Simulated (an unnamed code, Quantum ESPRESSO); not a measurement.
# Mode couplings of BaBi3 (Pm-3m) in a second program

Aim: mode couplings and λ of BaBi3 (Pm-3m) by double-delta sums in Quantum ESPRESSO.

Main program and level: the unnamed code and Quantum ESPRESSO 7.5; DFT PBEsol, scalar-relativistic, plane waves, PAW, in the first sound run; inputs show where later runs differ.

Report form: the programs' logs are mostly left out.

## 1. The structure

The structure is cubic, space group Pm-3m (No. 221). The conventional cell has a = 5.152 Å, b = 5.152 Å, c = 5.152 Å, α = 90.00°, β = 90.00°, γ = 90.00°. Nearest to Ba lie 12 Bi at 3.64 Å. Nearest to Bi lie 8 Bi at 3.64 Å and 4 Ba at 3.64 Å. Farther neighbours are not listed.

## 2. Relaxing cell and atoms

Lattice constant and positions set the bands and the force constants, so the cell is relaxed first.

Input file input.yaml:

```yaml
crystal:
  lattice:
    - [5.15243152, 0.0, 0.0]
    - [0.0, 5.15243152, 0.0]
    - [0.0, 0.0, 5.15243152]
  atoms:
    - { symbol: Ba, position: [0.0, 0.0, 0.0] }
    - { symbol: Bi, position: [0.0, 0.5, 0.5] }
    - { symbol: Bi, position: [0.5, 0.0, 0.5] }
    - { symbol: Bi, position: [0.5, 0.5, 0.0] }
kpoints:
  mp_grid: { grid: [6, 6, 6] }
hamiltonian:
  xc: pbesol
scf:
  occupations: { method: gaussian, width: 0.1 }
output:
  forces: true
  stress: true
  eigenvalues: true
relax:
  adjacent_minimum: "off"
  f_tol: 0.005
  max_steps: 80
  cell: { stress_tol: 0.05 }
```

Started as:

```bash
> dft run input.yaml --threads 8 --pin off --max-ram 16384MiB --backend cpu --events-out ev --progress --plain --runs-dir out
```

Elapsed: 13 s, on 8 threads of Intel Xeon at 2.70GHz, shared host; peak memory 0.66 GiB; 36 s of CPU time.

Relaxation path:

| step | energy less that of the first step (eV) | largest force component (eV/Å) | pressure (GPa) | volume (Å³) |
| --- | --- | --- | --- | --- |
| 1 | 0.0000 | 0.0000 | -2.31 | 136.78 |
| 2 | -0.0587 | 0.0000 | 0.31 | 128.23 |
| 3 | -0.0594 | 0.0000 | -0.03 | 129.17 |
| 4 | -0.0584 | 0.0000 | -0.03 | 129.17 |

The log counts 1 steps on a newly chosen plane-wave basis, not all of them marked here; energy and pressure can jump at such steps.

| conventional cell, symmetrised | before | after | change |
| --- | --- | --- | --- |
| a (Å) | 5.152 | 5.055 | -1.9 % |
| b (Å) | 5.152 | 5.055 | -1.9 % |
| c (Å) | 5.152 | 5.055 | -1.9 % |
| volume (Å³/atom) | 34.20 | 32.29 | -5.6 % |

Final coordinates:

```xyz
4
Lattice="5.0550 0.0000 0.0000 0.0000 5.0550 0.0000 0.0000 0.0000 5.0550" Properties=species:S:1:pos:R:3 pbc="T T T"
Ba    0.0000    0.0000    0.0000
Bi    0.0000    2.5275    2.5275
Bi    2.5275    0.0000    2.5275
Bi    2.5275    2.5275    0.0000
```

This step gave:

* pressure: -0.02952 GPa
* volume per atom: 32.29 Å³
* metallic on mesh: yes
* gap on the k-mesh: 0 eV

The largest force is now zero by symmetry and the largest stress component 0.030 GPa, small enough for phonons.

## 3. Matrix elements on the k mesh: PseudoDojo files, cutoff 897.976 eV, Fermi–Dirac smearing of 0.1 eV

The exported deformation potentials allow the same Gaussian double-delta sums that other programs print.

This step: DFT PBEsol, scalar-relativistic, plane waves, PseudoDojo norm-conserving pseudopotentials (unnamed code).

Input file input.yaml:

```yaml
crystal:
  lattice:
    - [5.0549891694, 0.0, 0.0]
    - [0.0, 5.0549891694, 0.0]
    - [0.0, 0.0, 5.0549891694]
  atoms:
    - { symbol: Ba, position: [0.0, 0.0, 0.0] }
    - { symbol: Bi, position: [0.0, 0.5, 0.5] }
    - { symbol: Bi, position: [0.5, 0.0, 0.5] }
    - { symbol: Bi, position: [0.5, 0.5, 0.0] }
kpoints:
  mp_grid: { grid: [4, 4, 4] }
hamiltonian:
  xc: pbesol
  pseudopotentials: { kind: nc, accuracy: standard }
scf:
  occupations: { method: fermi_dirac, width: 0.1 }
  n_extra_bands: 22
output:
  eigenvalues: true
basis:
  ecutwfc: 897.976
phonons:
  method: dfpt
  qmesh: [2, 2, 2]
  temperatures: { t_max: 1000, t_step: 50 }
  qpath:
    path:
      - [[0.0, 0.0, 0.0], [0.0, 0.5, 0.0], [0.5, 0.5, 0.0], [0.0, 0.0, 0.0], [0.5, 0.5, 0.5], [0.0, 0.5, 0.0]]
      - [[0.5, 0.5, 0.5], [0.5, 0.5, 0.0]]
    npoints: 10
  electron_phonon_deformation_potentials: { window_half_width: 2.5 }
```

Elapsed: 2 min, on 8 threads; peak memory 3.8 GiB; 13 min of CPU time.

This step gave:

```
zero point energy                                                              : 0.04899 eV/cell
share of imaginary modes in the plain interpolation between solved wavevectors : 0
highest frequency, solved or plainly interpolated                              : 113.1 cm⁻¹
Debye temperature (second moment)                                              : 133 K
```

Allen's double-delta sum on the run's k mesh, delta = exp(-(x/sigma)^2)/(sigma sqrt(pi)); at the zone centre the sum is no linewidth. Double-delta sums, the first 40 of 48 rows:

| q1 | q2 | q3 | star | mode | omega (meV) | lambda_q, sigma 0.05 eV | lambda_q, sigma 0.1 eV | lambda_q, sigma 0.2 eV | lambda_q, sigma 0.3 eV | lambda_q, sigma 0.4 eV | half width at sigma 0.2 (meV) | <D²> at sigma 0.2 ((eV/Å)²) | nesting at sigma 0.2 (1/eV²) |
| --- | --- | --- | --- | --- | --- | --- | --- | --- | --- | --- | --- | --- | --- |
| 0 | 0 | 0 | 1 | 1 | -1.11e-7 | - | - | - | - | - | 8.32e-8 | 2.98e-6 | 1.627 |
| 0 | 0 | 0 | 1 | 2 | 1.23e-7 | - | - | - | - | - | 8.32e-8 | 2.98e-6 | 1.627 |
| 0 | 0 | 0 | 1 | 3 | 3.44e-7 | - | - | - | - | - | 8.32e-8 | 2.98e-6 | 1.627 |
| 0 | 0 | 0 | 1 | 4 | 5.955 | 1.543 | 0.7732 | 0.367 | 0.209 | 0.1475 | 0.02394 | 0.8567 | 1.627 |
| 0 | 0 | 0 | 1 | 5 | 5.955 | 1.543 | 0.7732 | 0.367 | 0.209 | 0.1475 | 0.02394 | 0.8567 | 1.627 |
| 0 | 0 | 0 | 1 | 6 | 5.955 | 1.543 | 0.7732 | 0.367 | 0.209 | 0.1475 | 0.02394 | 0.8567 | 1.627 |
| 0 | 0 | 0 | 1 | 7 | 8.844 | 0.0267 | 0.01338 | 0.006351 | 0.003789 | 0.003614 | 9.14e-4 | 0.0327 | 1.627 |
| 0 | 0 | 0 | 1 | 8 | 8.844 | 0.0267 | 0.01338 | 0.006351 | 0.003789 | 0.003614 | 9.14e-4 | 0.0327 | 1.627 |
| 0 | 0 | 0 | 1 | 9 | 8.844 | 0.0267 | 0.01338 | 0.006351 | 0.003789 | 0.003614 | 9.14e-4 | 0.0327 | 1.627 |
| 0 | 0 | 0 | 1 | 10 | 13.9 | 0.06401 | 0.03207 | 0.01522 | 0.008794 | 0.006692 | 0.005409 | 0.1935 | 1.627 |
| 0 | 0 | 0 | 1 | 11 | 13.9 | 0.06401 | 0.03207 | 0.01522 | 0.008794 | 0.006692 | 0.005409 | 0.1935 | 1.627 |
| 0 | 0 | 0 | 1 | 12 | 13.9 | 0.06401 | 0.03207 | 0.01522 | 0.008794 | 0.006692 | 0.005409 | 0.1935 | 1.627 |
| 0 | 0 | -0.5 | 3 | 1 | 4.027 | 1.95e-5 | 9.77e-6 | 3.31e-4 | 0.0329 | 0.0983 | 9.87e-6 | 5.32e-4 | 1.079 |
| 0 | 0 | -0.5 | 3 | 2 | 4.027 | 1.95e-5 | 9.77e-6 | 3.31e-4 | 0.0329 | 0.0983 | 9.87e-6 | 5.32e-4 | 1.079 |
| 0 | 0 | -0.5 | 3 | 3 | 5.557 | 1.406 | 0.6954 | 0.3288 | 0.2075 | 0.1708 | 0.01868 | 1.007 | 1.079 |
| 0 | 0 | -0.5 | 3 | 4 | 6.339 | 0.1916 | 0.09598 | 0.04558 | 0.02734 | 0.02138 | 0.00337 | 0.1817 | 1.079 |
| 0 | 0 | -0.5 | 3 | 5 | 6.339 | 0.1916 | 0.09598 | 0.04558 | 0.02734 | 0.02138 | 0.00337 | 0.1817 | 1.079 |
| 0 | 0 | -0.5 | 3 | 6 | 8.414 | 0.2671 | 0.1338 | 0.06368 | 0.04459 | 0.0515 | 0.008294 | 0.4472 | 1.079 |
| 0 | 0 | -0.5 | 3 | 7 | 8.414 | 0.2671 | 0.1338 | 0.06368 | 0.04459 | 0.0515 | 0.008294 | 0.4472 | 1.079 |
| 0 | 0 | -0.5 | 3 | 8 | 9.221 | 0.4161 | 0.2169 | 0.1055 | 0.08319 | 0.08775 | 0.0165 | 0.8897 | 1.079 |
| 0 | 0 | -0.5 | 3 | 9 | 9.255 | 0.4293 | 0.208 | 0.09715 | 0.05806 | 0.04878 | 0.01531 | 0.8254 | 1.079 |
| 0 | 0 | -0.5 | 3 | 10 | 10.66 | 0.3151 | 0.1577 | 0.07528 | 0.06005 | 0.06494 | 0.01575 | 0.8489 | 1.079 |
| 0 | 0 | -0.5 | 3 | 11 | 13.19 | 0.1172 | 0.05869 | 0.0279 | 0.01912 | 0.01808 | 0.008935 | 0.4818 | 1.079 |
| 0 | 0 | -0.5 | 3 | 12 | 13.19 | 0.1172 | 0.05869 | 0.0279 | 0.01912 | 0.01808 | 0.008935 | 0.4818 | 1.079 |
| 0 | -0.5 | -0.5 | 3 | 1 | 1.471 | 0.2363 | 0.1184 | 0.05862 | 0.2536 | 0.769 | 2.33e-4 | 0.02517 | 0.5394 |
| 0 | -0.5 | -0.5 | 3 | 2 | 5.719 | 1.31e-21 | 7.55e-21 | 3.48e-4 | 0.02729 | 0.04976 | 2.09e-5 | 0.002257 | 0.5394 |
| 0 | -0.5 | -0.5 | 3 | 3 | 5.847 | 0.4062 | 0.1999 | 0.0942 | 0.05968 | 0.05287 | 0.005925 | 0.6393 | 0.5394 |
| 0 | -0.5 | -0.5 | 3 | 4 | 5.847 | 0.4062 | 0.1999 | 0.0942 | 0.05968 | 0.05287 | 0.005925 | 0.6393 | 0.5394 |
| 0 | -0.5 | -0.5 | 3 | 5 | 7.942 | 0.7391 | 0.3852 | 0.1867 | 0.1239 | 0.1225 | 0.02167 | 2.338 | 0.5394 |
| 0 | -0.5 | -0.5 | 3 | 6 | 8.293 | 4.32e-21 | 8.03e-20 | 3.08e-5 | 0.005348 | 0.02007 | 3.89e-6 | 4.20e-4 | 0.5394 |
| 0 | -0.5 | -0.5 | 3 | 7 | 8.293 | 4.32e-21 | 8.03e-20 | 3.08e-5 | 0.005348 | 0.02007 | 3.89e-6 | 4.20e-4 | 0.5394 |
| 0 | -0.5 | -0.5 | 3 | 8 | 8.445 | 0.3043 | 0.1524 | 0.07249 | 0.05164 | 0.05013 | 0.009511 | 1.026 | 0.5394 |
| 0 | -0.5 | -0.5 | 3 | 9 | 9.275 | 0.7959 | 0.4142 | 0.2006 | 0.1175 | 0.09409 | 0.03174 | 3.424 | 0.5394 |
| 0 | -0.5 | -0.5 | 3 | 10 | 10.37 | 1.34e-21 | 1.16e-18 | 1.27e-6 | 1.35e-4 | 0.001459 | 2.51e-7 | 2.71e-5 | 0.5394 |
| 0 | -0.5 | -0.5 | 3 | 11 | 13.97 | 0.0609 | 0.03047 | 0.01447 | 0.00882 | 0.007679 | 0.005197 | 0.5607 | 0.5394 |
| 0 | -0.5 | -0.5 | 3 | 12 | 13.97 | 0.0609 | 0.03047 | 0.01447 | 0.00882 | 0.007679 | 0.005197 | 0.5607 | 0.5394 |
| -0.5 | -0.5 | -0.5 | 1 | 1 | 3.054 | 7.08e-74 | 7.94e-21 | 3.47e-4 | 0.055 | 0.1583 | 5.96e-6 | 1.041 | 3.34e-4 |
| -0.5 | -0.5 | -0.5 | 1 | 2 | 3.054 | 7.08e-74 | 7.94e-21 | 3.47e-4 | 0.055 | 0.1583 | 5.96e-6 | 1.041 | 3.34e-4 |
| -0.5 | -0.5 | -0.5 | 1 | 3 | 4.511 | 3.40e-53 | 2.55e-16 | 8.91e-5 | 0.01453 | 0.05059 | 3.33e-6 | 0.5818 | 3.34e-4 |
| -0.5 | -0.5 | -0.5 | 1 | 4 | 4.511 | 3.40e-53 | 2.55e-16 | 8.91e-5 | 0.01453 | 0.05059 | 3.33e-6 | 0.5818 | 3.34e-4 |

Mean over the q mesh without its centre; few wavevectors enter, so none of the widths can be taken as converged. Coupling constant λ, lambda against Gaussian width:

| Gaussian width (eV) | coupling constant λ, lambda |
| --- | --- |
| 0.050 | 2.88 |
| 0.100 | 1.45 |
| 0.200 | 0.694 |
| 0.300 | 0.617 |
| 0.400 | 0.935 |

Among the solved wavevectors the lowest mode, translations apart, is 11.9 cm⁻¹, so these are real on this k mesh.

## 4. Second program, ground state

ph.x needs a tightly converged ground state on the same k mesh; the cell is that of the step before.

This step: DFT PBEsol, scalar-relativistic, plane waves, PseudoDojo norm-conserving pseudopotentials (Quantum ESPRESSO 7.5).

Input file pw.in:

```
&CONTROL
  calculation = 'scf'
  prefix      = 'x'
  outdir      = './tmp'
  pseudo_dir  = './pseudo'
  tprnfor     = .true.
  tstress     = .true.
/
&SYSTEM
  ibrav       = 1
  celldm(1)   = 9.55254509
  nat         = 4
  ntyp        = 2
  ecutwfc     = 66.0
  ecutrho     = 264.0
  occupations = 'smearing'
  smearing    = 'fd'
  degauss     = 0.00734986
  nbnd        = 43
/
&ELECTRONS
  conv_thr    = 1.0d-11
  mixing_beta = 0.5
/
ATOMIC_SPECIES
 Ba    137.3270  Ba.upf
 Bi    208.9804  Bi.upf
ATOMIC_POSITIONS crystal
 Ba     0.000000000   0.000000000   0.000000000
 Bi     0.000000000   0.500000000   0.500000000
 Bi     0.500000000   0.000000000   0.500000000
 Bi     0.500000000   0.500000000   0.000000000
K_POINTS automatic
 4 4 4 0 0 0
```

Started as:

```bash
> OMP_NUM_THREADS=1 mpirun -n 8 pw.x -nk 8 -in pw.in > pw.x.log
```

This step gave:

| Quantity | Value |
| --- | --- |
| pressure | 0.317 GPa |

With these potentials, mesh and smearing the cell is at 0.32 GPa.

## 5. Second program, linear response: Fermi–Dirac smearing of 0.1 eV

ph.x gives each mode's frequency and linewidth; λ of a mode follows from Gaussian double-delta sums over the k mesh, here at four widths.

Input file ph.in:

```
phonons and couplings
&INPUTPH
  prefix          = 'x'
  outdir          = './tmp'
  tr2_ph          = 1.0d-15
  fildyn          = 'x.dyn'
  fildvscf        = 'dvscf'
  ldisp           = .true.
  nq1             = 2
  nq2             = 2
  nq3             = 2
  electron_phonon = 'simple'
  el_ph_ngauss    = 0
  el_ph_sigma     = 0.00734986
  el_ph_nsigma    = 4
  alpha_mix(1)    = 0.5
  amass(1)        = 137.327
  amass(2)        = 208.9804
/
```

Started as:

```bash
> OMP_NUM_THREADS=1 mpirun -n 8 ph.x -nk 8 -in ph.in > ph.x.log
```

This step gave:

```yaml
highest_frequency_solved_or_plainly_interpolated: 114.8 cm⁻¹
omega_log_against_width: 7.512, 7.589, 7.16, 6.506 meV, at widths 0.1 to 0.4 eV
```

As ph.x prints them, no sum rule imposed; at the zone centre the sum is no linewidth. Double-delta sums, the first 40 of 48 rows:

| q1 | q2 | q3 | star | mode | omega (meV) | lambda_q, sigma 0.1 eV | lambda_q, sigma 0.2 eV | lambda_q, sigma 0.3 eV | lambda_q, sigma 0.4 eV | half width at sigma 0.2 (meV) |
| --- | --- | --- | --- | --- | --- | --- | --- | --- | --- | --- |
| 0 | 0 | 0 | 1 | 1 | -0.4968 | 0 | 0 | 0 | 0 | 0 |
| 0 | 0 | 0 | 1 | 2 | -0.4968 | 0 | 0 | 0 | 0 | 0 |
| 0 | 0 | 0 | 1 | 3 | -0.4968 | 0 | 0 | 0 | 0 | 0 |
| 0 | 0 | 0 | 1 | 4 | 5.956 | 0.7443 | 0.3728 | 0.2168 | 0.1526 | 0.02436 |
| 0 | 0 | 0 | 1 | 5 | 5.956 | 0.7443 | 0.3728 | 0.2168 | 0.1526 | 0.02436 |
| 0 | 0 | 0 | 1 | 6 | 5.956 | 0.7443 | 0.3728 | 0.2168 | 0.1526 | 0.02436 |
| 0 | 0 | 0 | 1 | 7 | 8.901 | 0.0129 | 0.0065 | 0.0039 | 0.0037 | 9.51e-4 |
| 0 | 0 | 0 | 1 | 8 | 8.901 | 0.0129 | 0.0065 | 0.0039 | 0.0037 | 9.51e-4 |
| 0 | 0 | 0 | 1 | 9 | 8.901 | 0.0129 | 0.0065 | 0.0039 | 0.0037 | 9.51e-4 |
| 0 | 0 | 0 | 1 | 10 | 14.08 | 0.0298 | 0.015 | 0.0088 | 0.0066 | 0.005459 |
| 0 | 0 | 0 | 1 | 11 | 14.08 | 0.0298 | 0.015 | 0.0088 | 0.0066 | 0.005459 |
| 0 | 0 | 0 | 1 | 12 | 14.08 | 0.0298 | 0.015 | 0.0088 | 0.0066 | 0.005459 |
| 0 | 0 | 0.5 | 3 | 1 | 4.085 | 0 | 3.00e-4 | 0.031 | 0.0936 | 0 |
| 0 | 0 | 0.5 | 3 | 2 | 4.085 | 0 | 3.00e-4 | 0.031 | 0.0936 | 0 |
| 0 | 0 | 0.5 | 3 | 3 | 5.501 | 0.7434 | 0.3515 | 0.2253 | 0.1833 | 0.0196 |
| 0 | 0 | 0.5 | 3 | 4 | 6.349 | 0.0945 | 0.0474 | 0.029 | 0.0226 | 0.003515 |
| 0 | 0 | 0.5 | 3 | 5 | 6.349 | 0.0945 | 0.0474 | 0.029 | 0.0226 | 0.003515 |
| 0 | 0 | 0.5 | 3 | 6 | 8.536 | 0.1258 | 0.0631 | 0.0435 | 0.0497 | 0.008478 |
| 0 | 0 | 0.5 | 3 | 7 | 8.536 | 0.1258 | 0.0631 | 0.0435 | 0.0497 | 0.008478 |
| 0 | 0 | 0.5 | 3 | 8 | 9.297 | 0.1614 | 0.0929 | 0.0807 | 0.0869 | 0.01481 |
| 0 | 0 | 0.5 | 3 | 9 | 9.327 | 0.2491 | 0.1076 | 0.0616 | 0.0496 | 0.01725 |
| 0 | 0 | 0.5 | 3 | 10 | 10.77 | 0.1486 | 0.0746 | 0.0614 | 0.0656 | 0.01596 |
| 0 | 0 | 0.5 | 3 | 11 | 13.34 | 0.0521 | 0.0261 | 0.0183 | 0.0176 | 0.008561 |
| 0 | 0 | 0.5 | 3 | 12 | 13.34 | 0.0521 | 0.0261 | 0.0183 | 0.0176 | 0.008561 |
| 0 | 0.5 | 0.5 | 3 | 1 | 1.365 | 0 | 0 | 0 | 0 | 2.89e-4 |
| 0 | 0.5 | 0.5 | 3 | 2 | 5.674 | 0 | 4.00e-4 | 0.027 | 0.0506 | 4.14e-5 |
| 0 | 0.5 | 0.5 | 3 | 3 | 5.812 | 0.2233 | 0.1005 | 0.0629 | 0.0552 | 0.006245 |
| 0 | 0.5 | 0.5 | 3 | 4 | 5.812 | 0.2233 | 0.1005 | 0.0629 | 0.0552 | 0.006245 |
| 0 | 0.5 | 0.5 | 3 | 5 | 8.001 | 0.2856 | 0.1634 | 0.1155 | 0.1169 | 0.01927 |
| 0 | 0.5 | 0.5 | 3 | 6 | 8.359 | 0 | 0 | 0.0046 | 0.0185 | 0 |
| 0 | 0.5 | 0.5 | 3 | 7 | 8.359 | 0 | 0 | 0.0046 | 0.0185 | 0 |
| 0 | 0.5 | 0.5 | 3 | 8 | 8.492 | 0.1409 | 0.0707 | 0.0509 | 0.0494 | 0.009388 |
| 0 | 0.5 | 0.5 | 3 | 9 | 9.441 | 0.3003 | 0.1699 | 0.1068 | 0.0876 | 0.02792 |
| 0 | 0.5 | 0.5 | 3 | 10 | 10.49 | 0 | 0 | 1.00e-4 | 0.0014 | 0 |
| 0 | 0.5 | 0.5 | 3 | 11 | 14.13 | 0.0318 | 0.0154 | 0.0094 | 0.008 | 0.005666 |
| 0 | 0.5 | 0.5 | 3 | 12 | 14.13 | 0.0318 | 0.0154 | 0.0094 | 0.008 | 0.005666 |
| 0.5 | 0.5 | 0.5 | 1 | 1 | 2.987 | 0 | 3.00e-4 | 0.0488 | 0.1532 | 0 |
| 0.5 | 0.5 | 0.5 | 1 | 2 | 2.987 | 0 | 3.00e-4 | 0.0488 | 0.1532 | 0 |
| 0.5 | 0.5 | 0.5 | 1 | 3 | 4.438 | 0 | 1.00e-4 | 0.0128 | 0.0493 | 0 |
| 0.5 | 0.5 | 0.5 | 1 | 4 | 4.438 | 0 | 1.00e-4 | 0.0128 | 0.0493 | 0 |

Mean over the q mesh without its centre; few wavevectors enter, so none of the widths can be taken as converged. The coupling constant λ, lambda by Gaussian width:

| Gaussian width (eV) | coupling constant λ, lambda |
| --- | --- |
| 0.100 | 1.32 |
| 0.200 | 0.659 |
| 0.300 | 0.505 |
| 0.400 | 0.599 |

λ runs from 1.32 at 0.1 eV to 0.599 at 0.4 eV.

## 6. Results

| Quantity | Value |
| --- | --- |
| phonon run of the rows without a label of their own | PBEsol, q 2×2×2, k 4×4×4 |
| coupling λ by Gaussian sums at 0.2 eV, the unnamed code, PseudoDojo, cutoff 898 eV, q 2×2×2, k 4×4×4 | 0.694 |
| coupling λ by Gaussian sums at 0.2 eV, Quantum ESPRESSO, PseudoDojo, cutoff 898 eV, q 2×2×2, k 4×4×4 | 0.659 |

**Reading.** ph.x sets λ to zero for modes under 20 cm⁻¹, so its total leaves out the softest modes of this crystal and is too low. Under gradient-corrected functionals ph.x can misplace modes where the density is low; no frozen-phonon run checks these frequencies. With the same potentials, cutoff and meshes the two programs' mean λ differ by at most 56 % over the four widths. In the last run that gave them, λ from the Gaussian sums still varies by a factor of 2.6 between widths of 0.1 and 0.4 eV; these sums hold few wavevectors and leave out the zone centre. Spin–orbit coupling, left out here, matters for Bi.

[Logs are printed without paths, hosts, clocks, repeated set-up lines and the standing remarks that a program may print on its own settings, such as how far it seeks lower states.]

[Hosts, paths, dates, database ids (printed as entryN), source tags and the programs' standing remarks are cut or masked in the printed files.]
